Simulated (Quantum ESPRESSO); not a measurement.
**TbSe: a ladder in the k mesh**

Two starts of TbSe are run at each rung of the k mesh.

Main program and level: Quantum ESPRESSO 7.5; PBE; plane waves with SSSP 1.3 efficiency PBE potentials, no spin-orbit coupling (settings of the first rung).

**1. The structure**

It takes space group Fm-3m (No. 225, cubic). Conventional cell: a = 5.741 Å, b = 5.741 Å, c = 5.741 Å, α = 90.00°, β = 90.00°, γ = 90.00°. Nearest to Tb lie 6 Se at 2.87 Å. Se has 6 Tb at 2.87 Å nearest. Farther neighbours and most contacts between anions are not listed.

Structure file:

```cif
data_structure
_symmetry_space_group_name_H-M 'P 1'
_symmetry_Int_Tables_number 1
_cell_length_a 4.0595
_cell_length_b 4.0595
_cell_length_c 4.0595
_cell_angle_alpha 60.000
_cell_angle_beta 60.000
_cell_angle_gamma 60.000
_cell_volume 47.30
loop_
_atom_site_label
_atom_site_type_symbol
_atom_site_fract_x
_atom_site_fract_y
_atom_site_fract_z
_atom_site_occupancy
Tb1 Tb 0.00000 0.00000 0.00000 1
Se2 Se 0.50000 0.50000 0.50000 1
```

The cell comes from the Crystallography Open Database.

**2. Rung 1, start ferro +**

ASE passes magmoms on as starting_magnetization. pw.x reads values of 1 or more as Bohr magnetons; where all are smaller, it reads them as fractions of the valence charge.

Contents of pw.py:

```python
from ase import Atoms
from ase.calculators.espresso import Espresso, EspressoProfile

atoms = Atoms(['Tb', 'Se'],
    cell=[[0.0, 2.8705, 2.8705],
         [2.8705, 0.0, 2.8705],
         [2.8705, 2.8705, 0.0]],
    scaled_positions=[[0.0, 0.0, 0.0],
         [0.5, 0.5, 0.5]],
    pbc=True,
    magmoms=[6.0, 0.0])
input_data = {
    'control': {'calculation': 'scf', 'prefix': 'pwscf', 'outdir': './tmp', 'disk_io': 'nowf'},
    'system': {'ecutwfc': 50.0, 'ecutrho': 400.0, 'nbnd': 22, 'occupations': 'smearing', 'smearing': 'fd', 'degauss': 0.00999582, 'nspin': 2},
    'electrons': {'conv_thr': 4e-09, 'electron_maxstep': 150, 'mixing_beta': 0.3},
}
atoms.calc = Espresso(
    profile=EspressoProfile(command='mpirun -n 2 pw.x -nk 1', pseudo_dir='pseudo'),
    pseudopotentials={'Tb': 'Tb.paw.z_19.atompaw.wentzcovitch.v1.2.upf', 'Se': 'Se_pbe_v1.uspp.F.UPF'},
    input_data=input_data,
    kpts=(2, 2, 2),
    koffset=(0, 0, 0))
atoms.get_potential_energy()
energy = atoms.calc.results['free_energy']
print(f'free energy: {energy:.6f} eV')
print('site moments (muB):', atoms.get_magnetic_moments().round(3))
```

Contents of espresso.pwi:

```
&CONTROL
   calculation      = 'scf'
   outdir           = './tmp'
   prefix           = 'pwscf'
   disk_io          = 'nowf'
   pseudo_dir       = 'pseudo'
/
&SYSTEM
   nbnd             = 22
   ecutwfc          = 50.0
   ecutrho          = 400.0
   occupations      = 'smearing'
   degauss          = 0.00999582
   smearing         = 'fd'
   nspin            = 2
   starting_magnetization(1) = 6.0
   starting_magnetization(2) = 0.0
   ntyp             = 2
   nat              = 2
   ibrav            = 0
/
&ELECTRONS
   electron_maxstep = 150
   conv_thr         = 4e-09
   mixing_beta      = 0.3
/
&IONS
/
&CELL
/
&FCP
/
&RISM
/
ATOMIC_SPECIES
Tb  158.92535 Tb.paw.z_19.atompaw.wentzcovitch.v1.2.upf
Se  78.971 Se_pbe_v1.uspp.F.UPF

K_POINTS automatic
2 2 2  0 0 0

CELL_PARAMETERS angstrom
0.00000000000000 2.87050000000000 2.87050000000000
2.87050000000000 0.00000000000000 2.87050000000000
2.87050000000000 2.87050000000000 0.00000000000000

ATOMIC_POSITIONS angstrom
Tb  0.0000000000 0.0000000000 0.0000000000  
Se  2.8705000000 2.8705000000 2.8705000000
```

Started as:

```sh
> OMP_NUM_THREADS=1 python3 pw.py > pw.log
```

The program printed:

```text
free energy: -10512.634439 eV
site moments (muB): [5.715 0.039]

--- espresso.pwo ---
Program PWSCF v.7.5 starts

Warning: card &CELL ignored
Warning: card &FCP ignored
Warning: card &RISM ignored

     file Tb.paw.z_19.atompaw.wentzcovitch.v1.2.upf: wavefunction(s)  6S 0P 5D 0D 4F 0F renormalized
     Message from routine setup:
     using ibrav=0 with symmetry is DISCOURAGED, use correct ibrav instead

     R & G space division:  proc/nbgrp/npool/nimage =       2
     Subspace diagonalization in iterative solution of the eigenvalue problem:

     Parallelization info
     --------------------
     sticks:   dense  smooth     PW     G-vecs:    dense   smooth      PW
     Min         813     408    120                21607     7676    1210
     Max         814     409    121                21608     7677    1211
     Sum        1627     817    241                43215    15353    2421

     Using Slab Decomposition

     bravais-lattice index     =            0
     lattice parameter (alat)  =       7.6713  a.u.
     unit-cell volume          =     319.2267 (a.u.)^3
     number of atoms/cell      =            2
     number of atomic types    =            2
     number of electrons       =        25.00
     number of Kohn-Sham states=           22
     kinetic-energy cutoff     =      50.0000  Ry
     charge density cutoff     =     400.0000  Ry
     scf convergence threshold =      4.0E-09
     mixing beta               =       0.3000
     number of iterations used =            8  plain     mixing
     Exchange-correlation= SLA  PW   PBE  PBE
                           (   1   4   3   4   0   0   0)

     celldm(1)=   7.671343  celldm(2)=   0.000000  celldm(3)=   0.000000
     celldm(4)=   0.000000  celldm(5)=   0.000000  celldm(6)=   0.000000

     crystal axes: (cart. coord. in units of alat)
               a(1) = (   0.000000   0.707107   0.707107 )
               a(2) = (   0.707107   0.000000   0.707107 )
               a(3) = (   0.707107   0.707107   0.000000 )

     reciprocal axes: (cart. coord. in units 2 pi/alat)
               b(1) = ( -0.707107  0.707107  0.707107 )
               b(2) = (  0.707107 -0.707107  0.707107 )
               b(3) = (  0.707107  0.707107 -0.707107 )

     PseudoPot. # 1 for Tb read from file:
     Tb.paw.z_19.atompaw.wentzcovitch.v1.2.upf
     Pseudo is Projector augmented-wave + core cor, Zval = 19.0

     PseudoPot. # 2 for Se read from file:
     Se_pbe_v1.uspp.F.UPF
     Pseudo is Ultrasoft + core correction, Zval =  6.0

     atomic species   valence    mass     pseudopotential
     Tb               19.00   158.92535     Tb( 1.00)
     Se                6.00    78.97100     Se( 1.00)

     Starting magnetic structure
     atomic species   magnetization
     Tb              0.316
     Se              0.000

     48 Sym. Ops., with inversion, found

   Cartesian axes

     site n.     atom                  positions (alat units)
         1        Tb     tau(   1) = (   0.0000000   0.0000000   0.0000000  )
         2        Se     tau(   2) = (   0.7071068   0.7071068   0.7071068  )

     number of k points=     3  Fermi-Dirac smearing, width (Ry)=  0.0100
                       cart. coord. in units 2pi/alat
        k(    1) = (   0.0000000   0.0000000   0.0000000), wk =   0.1250000
        k(    2) = (  -0.3535534  -0.3535534   0.3535534), wk =   0.5000000
        k(    3) = (  -0.7071068   0.0000000   0.0000000), wk =   0.3750000

     Dense  grid:    43215 G-vectors     FFT dimensions: (  50,  50,  50)

     Smooth grid:    15353 G-vectors     FFT dimensions: (  36,  36,  36)

     Generating pointlists ...
     new r_m :   0.2917 (alat units)  2.2376 (a.u.) for type    1
     new r_m :   0.2917 (alat units)  2.2376 (a.u.) for type    2

     Initial potential from superposition of free atoms

     starting charge      24.9955, renormalised to      25.0000
     Starting wfcs are   36 randomized atomic wfcs
     Checking if some PAW data can be deallocated...

     Self-consistent Calculation

     iteration #  1     ecut=    50.00 Ry     beta= 0.30
     Davidson diagonalization with overlap
     ethr =  1.00E-02,  avg # of iterations =  6.8

     total energy              =    -772.36375882 Ry
     estimated scf accuracy    <       0.43585008 Ry

     total magnetization       =     5.40 Bohr mag/cell
     absolute magnetization    =     5.40 Bohr mag/cell

     iteration #  2     ecut=    50.00 Ry     beta= 0.30
     Davidson diagonalization with overlap
     ethr =  1.74E-03,  avg # of iterations =  3.8

     total energy              =    -772.46366155 Ry
     estimated scf accuracy    <       1.67457175 Ry

     total magnetization       =     7.23 Bohr mag/cell
     absolute magnetization    =     7.27 Bohr mag/cell

     [... further iterations left out ...]

     iteration # 14     ecut=    50.00 Ry     beta= 0.30
     Davidson diagonalization with overlap
     ethr =  2.09E-10,  avg # of iterations =  6.3

     total energy              =    -772.66444738 Ry
     estimated scf accuracy    <       0.00000002 Ry

     total magnetization       =     5.78 Bohr mag/cell
     absolute magnetization    =     5.80 Bohr mag/cell

     iteration # 15     ecut=    50.00 Ry     beta= 0.30
     Davidson diagonalization with overlap
     ethr =  7.40E-11,  avg # of iterations =  3.0

     Magnetic moment per site  (integrated on atomic sphere of radius R)
     atom   1 (R=0.292)  charge= 16.4439  magn=  5.7153
     atom   2 (R=0.292)  charge=  4.9203  magn=  0.0393

     End of self-consistent calculation

     [... lines left out ...]
     the Fermi energy is    12.9013 ev

!    total energy              =    -772.66444739 Ry
     estimated scf accuracy    <          8.3E-10 Ry
     smearing contrib. (-TS)   =      -0.02964671 Ry
     internal energy E=F+TS    =    -772.63480068 Ry

     The total energy is F=E-TS. E is the sum of the following terms:
     one-electron contribution =    -136.35239064 Ry
     hartree contribution      =      83.82905068 Ry
     xc contribution           =     -55.76641532 Ry
     ewald contribution        =    -190.67794612 Ry
     one-center paw contrib.   =    -473.66709927 Ry

     total magnetization       =     5.78 Bohr mag/cell
     absolute magnetization    =     5.80 Bohr mag/cell

     convergence has been achieved in  15 iterations

=------------------------------------------------------------------------------=
   JOB DONE.
=------------------------------------------------------------------------------=
```

Wall time 76 s (2 MPI ranks of Arm Neoverse N1, shared host); peak memory 0.59 GiB; 2.5 min of CPU time.

Spin moment in the atom's sphere by atom:

```tsv
atom	spin moment in the atom's sphere (μB)
Tb1	5.72
Se2	0.04
```

Read from the output:

| Item | Value |
| --- | --- |
| magnetization | 5.783 μB |
| final state | ferromagnetic |

**3. Rung 1, start antiferro q=(0,1/2,1/2) +-**

The wavevector q is in fractions of the reciprocal vectors of the crystal's primitive cell, as the cells of these inputs are built from it; moments change sign between cells as cos(2π q·R).

Contents of pw.py:

```python
from ase import Atoms
from ase.calculators.espresso import Espresso, EspressoProfile

atoms = Atoms(['Tb', 'Tb', 'Se', 'Se'],
    cell=[[0.0, 2.8705, 2.8705],
         [5.741, 0.0, 5.741],
         [5.741, 2.8705, 2.8705]],
    scaled_positions=[[0.0, 0.0, 0.0],
         [0.0, 0.5, 0.0],
         [0.5, 0.0, 0.5],
         [0.5, 0.5, 0.5]],
    pbc=True,
    magmoms=[6.0, -6.0, 0.0, 0.0])
input_data = {
    'control': {'calculation': 'scf', 'prefix': 'pwscf', 'outdir': './tmp', 'disk_io': 'nowf'},
    'system': {'ecutwfc': 50.0, 'ecutrho': 400.0, 'nbnd': 34, 'occupations': 'smearing', 'smearing': 'fd', 'degauss': 0.00999582, 'nspin': 2},
    'electrons': {'conv_thr': 8e-09, 'electron_maxstep': 150, 'mixing_beta': 0.3},
}
atoms.calc = Espresso(
    profile=EspressoProfile(command='mpirun -n 2 pw.x -nk 1', pseudo_dir='pseudo'),
    pseudopotentials={'Tb': 'Tb.paw.z_19.atompaw.wentzcovitch.v1.2.upf', 'Se': 'Se_pbe_v1.uspp.F.UPF'},
    input_data=input_data,
    kpts=(2, 1, 2),
    koffset=(0, 0, 0))
atoms.get_potential_energy()
energy = atoms.calc.results['free_energy']
print(f'free energy: {energy:.6f} eV')
print('site moments (muB):', atoms.get_magnetic_moments().round(3))
```

Contents of espresso.pwi:

```
&CONTROL
   calculation      = 'scf'
   outdir           = './tmp'
   prefix           = 'pwscf'
   disk_io          = 'nowf'
   pseudo_dir       = 'pseudo'
/
&SYSTEM
   nbnd             = 34
   ecutwfc          = 50.0
   ecutrho          = 400.0
   occupations      = 'smearing'
   degauss          = 0.00999582
   smearing         = 'fd'
   nspin            = 2
   starting_magnetization(1) = 6.0
   starting_magnetization(2) = -6.0
   starting_magnetization(3) = 0.0
   ntyp             = 3
   nat              = 4
   ibrav            = 0
/
&ELECTRONS
   electron_maxstep = 150
   conv_thr         = 8e-09
   mixing_beta      = 0.3
/
&IONS
/
&CELL
/
&FCP
/
&RISM
/
ATOMIC_SPECIES
Tb  158.92535 Tb.paw.z_19.atompaw.wentzcovitch.v1.2.upf
Tb1 158.92535 Tb.paw.z_19.atompaw.wentzcovitch.v1.2.upf
Se  78.971 Se_pbe_v1.uspp.F.UPF

K_POINTS automatic
2 1 2  0 0 0

CELL_PARAMETERS angstrom
0.00000000000000 2.87050000000000 2.87050000000000
5.74100000000000 0.00000000000000 5.74100000000000
5.74100000000000 2.87050000000000 2.87050000000000

ATOMIC_POSITIONS angstrom
Tb  0.0000000000 0.0000000000 0.0000000000  
Tb1 2.8705000000 0.0000000000 2.8705000000  
Se  2.8705000000 2.8705000000 2.8705000000  
Se  5.7410000000 2.8705000000 5.7410000000
```

Started as:

```sh
> OMP_NUM_THREADS=1 python3 pw.py > pw.log
```

The program printed:

```text
     [... lines left out ...]
free energy: -21025.312475 eV
site moments (muB): [ 5.72  -5.712 -0.009  0.014]
--- espresso.pwo ---
Program PWSCF v.7.5 starts
     [... lines left out ...]
     number of atoms/cell      =            4
     [... lines left out ...]
     number of electrons       =        50.00
     number of Kohn-Sham states=           34
     kinetic-energy cutoff     =      50.0000  Ry
     charge density cutoff     =     400.0000  Ry
     scf convergence threshold =      8.0E-09
     [... lines left out ...]
     16 Sym. Ops., with inversion, found
     [... lines left out ...]
     number of k points=     3  Fermi-Dirac smearing, width (Ry)=  0.0100
     [... lines left out ...]
     iteration # 82     ecut=    50.00 Ry     beta= 0.30
     [... lines left out ...]
     Magnetic moment per site  (integrated on atomic sphere of radius R)
     atom   1 (R=0.292)  charge= 16.4530  magn=  5.7196
     atom   2 (R=0.292)  charge= 16.4554  magn= -5.7116
     atom   3 (R=0.292)  charge=  4.9215  magn= -0.0087
     atom   4 (R=0.292)  charge=  4.9201  magn=  0.0140
     [... lines left out ...]
     the Fermi energy is    12.9734 ev
!    total energy              =   -1545.33209915 Ry
     estimated scf accuracy    <          5.2E-09 Ry
     smearing contrib. (-TS)   =      -0.04949324 Ry
     [... lines left out ...]
     total magnetization       =     0.00 Bohr mag/cell
     absolute magnetization    =    11.63 Bohr mag/cell
     convergence has been achieved in  82 iterations
```

Elapsed: 18 min, on 2 MPI ranks; peak memory 1 GiB.

Spin moment in the atom's sphere by atom:

```tsv
atom	spin moment in the atom's sphere (μB)
Tb1	5.72
Tb2	-5.71
Se3	-0.01
Se4	0.01
```

Read from the output:

| Item | Value |
| --- | --- |
| magnetization | 0 μB |
| final state | antiferromagnetic |

**4. Rung 2, start ferro +**

Contents of pw.py:

```python
from ase import Atoms
from ase.calculators.espresso import Espresso, EspressoProfile

atoms = Atoms(['Tb', 'Se'],
    cell=[[0.0, 2.8705, 2.8705],
         [2.8705, 0.0, 2.8705],
         [2.8705, 2.8705, 0.0]],
    scaled_positions=[[0.0, 0.0, 0.0],
         [0.5, 0.5, 0.5]],
    pbc=True,
    magmoms=[6.0, 0.0])
input_data = {
    'control': {'calculation': 'scf', 'prefix': 'pwscf', 'outdir': './tmp', 'disk_io': 'nowf'},
    'system': {'ecutwfc': 50.0, 'ecutrho': 400.0, 'nbnd': 22, 'occupations': 'smearing', 'smearing': 'fd', 'degauss': 0.00999582, 'nspin': 2},
    'electrons': {'conv_thr': 4e-09, 'electron_maxstep': 150, 'mixing_beta': 0.3},
}
atoms.calc = Espresso(
    profile=EspressoProfile(command='mpirun -n 2 pw.x -nk 2', pseudo_dir='pseudo'),
    pseudopotentials={'Tb': 'Tb.paw.z_19.atompaw.wentzcovitch.v1.2.upf', 'Se': 'Se_pbe_v1.uspp.F.UPF'},
    input_data=input_data,
    kpts=(4, 4, 4),
    koffset=(0, 0, 0))
atoms.get_potential_energy()
energy = atoms.calc.results['free_energy']
print(f'free energy: {energy:.6f} eV')
print('site moments (muB):', atoms.get_magnetic_moments().round(3))
```

Started as:

```sh
> OMP_NUM_THREADS=1 python3 pw.py > pw.log
```

The program printed:

```text
     [... lines left out ...]
free energy: -10512.766134 eV
site moments (muB): [ 5.642 -0.022]
--- espresso.pwo ---
Program PWSCF v.7.5 starts
     [... lines left out ...]
     number of atoms/cell      =            2
     [... lines left out ...]
     number of electrons       =        25.00
     number of Kohn-Sham states=           22
     kinetic-energy cutoff     =      50.0000  Ry
     charge density cutoff     =     400.0000  Ry
     scf convergence threshold =      4.0E-09
     [... lines left out ...]
     48 Sym. Ops., with inversion, found
     [... lines left out ...]
     number of k points=     8  Fermi-Dirac smearing, width (Ry)=  0.0100
     [... lines left out ...]
     iteration # 20     ecut=    50.00 Ry     beta= 0.30
     [... lines left out ...]
     Magnetic moment per site  (integrated on atomic sphere of radius R)
     atom   1 (R=0.292)  charge= 16.4869  magn=  5.6424
     atom   2 (R=0.292)  charge=  4.8531  magn= -0.0223
     [... lines left out ...]
     the Fermi energy is    13.2280 ev
!    total energy              =    -772.67412684 Ry
     estimated scf accuracy    <          1.9E-10 Ry
     smearing contrib. (-TS)   =      -0.03198976 Ry
     [... lines left out ...]
     total magnetization       =     5.59 Bohr mag/cell
     absolute magnetization    =     5.74 Bohr mag/cell
     convergence has been achieved in  20 iterations
```

Wall time 1.8 min (2 MPI ranks); peak memory 0.63 GiB; 3.7 min of CPU time.

This step gave:

```yaml
magnetization: 5.586 μB
final_state: ferromagnetic
largest_moment: 5.642 μB
```

**5. Rung 2, start antiferro q=(0,1/2,1/2) +-**

Contents of pw.py:

```python
from ase import Atoms
from ase.calculators.espresso import Espresso, EspressoProfile

atoms = Atoms(['Tb', 'Tb', 'Se', 'Se'],
    cell=[[0.0, 2.8705, 2.8705],
         [5.741, 0.0, 5.741],
         [5.741, 2.8705, 2.8705]],
    scaled_positions=[[0.0, 0.0, 0.0],
         [0.0, 0.5, 0.0],
         [0.5, 0.0, 0.5],
         [0.5, 0.5, 0.5]],
    pbc=True,
    magmoms=[6.0, -6.0, 0.0, 0.0])
input_data = {
    'control': {'calculation': 'scf', 'prefix': 'pwscf', 'outdir': './tmp', 'disk_io': 'nowf'},
    'system': {'ecutwfc': 50.0, 'ecutrho': 400.0, 'nbnd': 34, 'occupations': 'smearing', 'smearing': 'fd', 'degauss': 0.00999582, 'nspin': 2},
    'electrons': {'conv_thr': 8e-09, 'electron_maxstep': 150, 'mixing_beta': 0.3},
}
atoms.calc = Espresso(
    profile=EspressoProfile(command='mpirun -n 2 pw.x -nk 2', pseudo_dir='pseudo'),
    pseudopotentials={'Tb': 'Tb.paw.z_19.atompaw.wentzcovitch.v1.2.upf', 'Se': 'Se_pbe_v1.uspp.F.UPF'},
    input_data=input_data,
    kpts=(4, 2, 4),
    koffset=(0, 0, 0))
atoms.get_potential_energy()
energy = atoms.calc.results['free_energy']
print(f'free energy: {energy:.6f} eV')
print('site moments (muB):', atoms.get_magnetic_moments().round(3))
```

Started as:

```sh
> OMP_NUM_THREADS=1 python3 pw.py > pw.log
```

The program printed:

```text
     [... lines left out ...]
free energy: -21025.602241 eV
site moments (muB): [ 5.672 -5.673  0.006 -0.006]
--- espresso.pwo ---
Program PWSCF v.7.5 starts
     [... lines left out ...]
     number of atoms/cell      =            4
     [... lines left out ...]
     number of electrons       =        50.00
     number of Kohn-Sham states=           34
     kinetic-energy cutoff     =      50.0000  Ry
     charge density cutoff     =     400.0000  Ry
     scf convergence threshold =      8.0E-09
     [... lines left out ...]
     16 Sym. Ops., with inversion, found
     [... lines left out ...]
     number of k points=    10  Fermi-Dirac smearing, width (Ry)=  0.0100
     [... lines left out ...]
     iteration # 55     ecut=    50.00 Ry     beta= 0.30
     [... lines left out ...]
     Magnetic moment per site  (integrated on atomic sphere of radius R)
     atom   1 (R=0.292)  charge= 16.4903  magn=  5.6716
     atom   2 (R=0.292)  charge= 16.4913  magn= -5.6726
     atom   3 (R=0.292)  charge=  4.8544  magn=  0.0058
     atom   4 (R=0.292)  charge=  4.8544  magn= -0.0060
     [... lines left out ...]
     the Fermi energy is    13.1972 ev
!    total energy              =   -1545.35339658 Ry
     estimated scf accuracy    <          7.3E-09 Ry
     smearing contrib. (-TS)   =      -0.05112449 Ry
     [... lines left out ...]
     total magnetization       =    -0.01 Bohr mag/cell
     absolute magnetization    =    11.51 Bohr mag/cell
     convergence has been achieved in  55 iterations
```

It took 17 min on 2 MPI ranks; peak memory 1.1 GiB.

Numbers from this step:

| Item | Value |
| --- | --- |
| magnetization | -0.009 μB |
| final state | antiferromagnetic |
| largest moment | 5.673 μB |

(Continued in part 2 of 2.)

[Logs and program files are shortened in this print: banners, set-up blocks, solver, clock and traceback lines can be left out without a mark of their own.]

[Logs are printed without paths, hosts, clocks, repeated set-up lines and the standing remarks that a program may print on its own settings, such as how far it seeks lower states.]

[Hosts, paths, dates, database ids (printed as entryN), source tags and the programs' standing remarks are cut or masked in the printed files.]

[Where a cell is said to come from a database of computed structures, the database is the Materials Project.]
